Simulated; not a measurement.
# Sr (P6_3/mmc, 2 atoms in the cell): heat capacity C_V against temperature, fitted and tested on a withheld row

This is not the structure that Sr takes at ambient pressure and room temperature (fcc); it is a model or a phase of other conditions.

System: Sr (P6_3/mmc, 2 atoms in the cell), 2 Sr in the cell. Cell as run: a = 4.185, b = 4.185, c = 6.899 Å, angles 90.0, 90.0, 120.0°, 2 atoms. From the study “Sr (P6_3/mmc, 2 atoms in the cell): phonons and vibrational spectra”.

Method: DFT PBEsol, scalar-relativistic, plane waves, PAW; PAW set soft_1. Settings shared by all rows: cutoff 420 eV, 12×12×6 k-mesh, 3×3×2 q-mesh, Methfessel-Paxton occupations, smearing width 0.2 eV, PAW set soft 1. The program's warnings: eigensolver not converged. A phonon run warned that its eigensolver left some bands unconverged in a pass. These are harmonic frequencies at zero temperature: anharmonic shifts, linewidths and thermal expansion are left out.

Harmonic thermodynamic functions per atom, from the density of states. Interpolated from a 3×3×2 q mesh.

Computed values, one withheld:

```
temperature (K)  heat capacity C_V (J/mol-atom/K)
              0                              0.00
             50                             17.84
            100                             22.81
            200                             24.38
            300                                 ?
            400                             24.80
            500                             24.85
            600                             24.88
            700                             24.89
            800                             24.90
            900                             24.91
           1000                             24.92
```

Choose a law, fit it, and give the withheld heat capacity C_V (temperature = 300 K).

**Law.** At high temperature the harmonic heat capacity approaches 3R as C_V = 3R (1 − Θ²/20T² + b/T⁴), a parabola in 1/T², with Θ the second-moment Debye temperature. Only rows above 0.85 × 3R are used. In symbols, C_V = c0 + c1 w + c2 w², w = 10⁴/T², with heat capacity C_V in J/mol-atom/K.

**Fit.** Least squares on 9 rows gives c0 = 24.9395, c1 = -2.2707 and c2 = 0.14116.

```
temperature (K)         w  computed     fit  computed − fit
            100         1     22.81  22.810           0.000
            200      0.25     24.38  24.381          -0.001
            400    0.0625     24.80  24.798           0.002
            500      0.04     24.85  24.849           0.001
            600  0.027778     24.88  24.877           0.003
            700  0.020408     24.89  24.893          -0.003
            800  0.015625     24.90  24.904          -0.004
            900  0.012346     24.91  24.911          -0.001
           1000      0.01     24.92  24.917           0.003
```

The intercept, 24.94, stands against 3R = 24.94 J/(mol K). From the linear term, Θ = √(−20 × 10⁴ c1 / c0) = 135 K.

**Prediction.** At temperature = 300 K, w = 0.11111, so the law predicts 24.689 J/mol-atom/K. The computed value is 24.69 J/mol-atom/K, within one unit of its last digit of the prediction. The row lies between fitted rows, so this is an interpolation. The miss is of the size of the rounding of the printed values.

Cost of the run (DFPT phonons, PBEsol, Sr, 2 atoms, k-mesh 12×12×6, cutoff 420 eV, q-mesh 3×3×2): 79 s of wall time on 4 threads of Intel Xeon Platinum 8488C (Sapphire Rapids), shared host.

[Logs are printed without paths, hosts, clocks, repeated set-up lines and the standing remarks that a program may print on its own settings, such as how far it seeks lower states.]

[Hosts, paths, dates, database ids (printed as entryN), source tags and the programs' standing remarks are cut or masked in the printed files.]
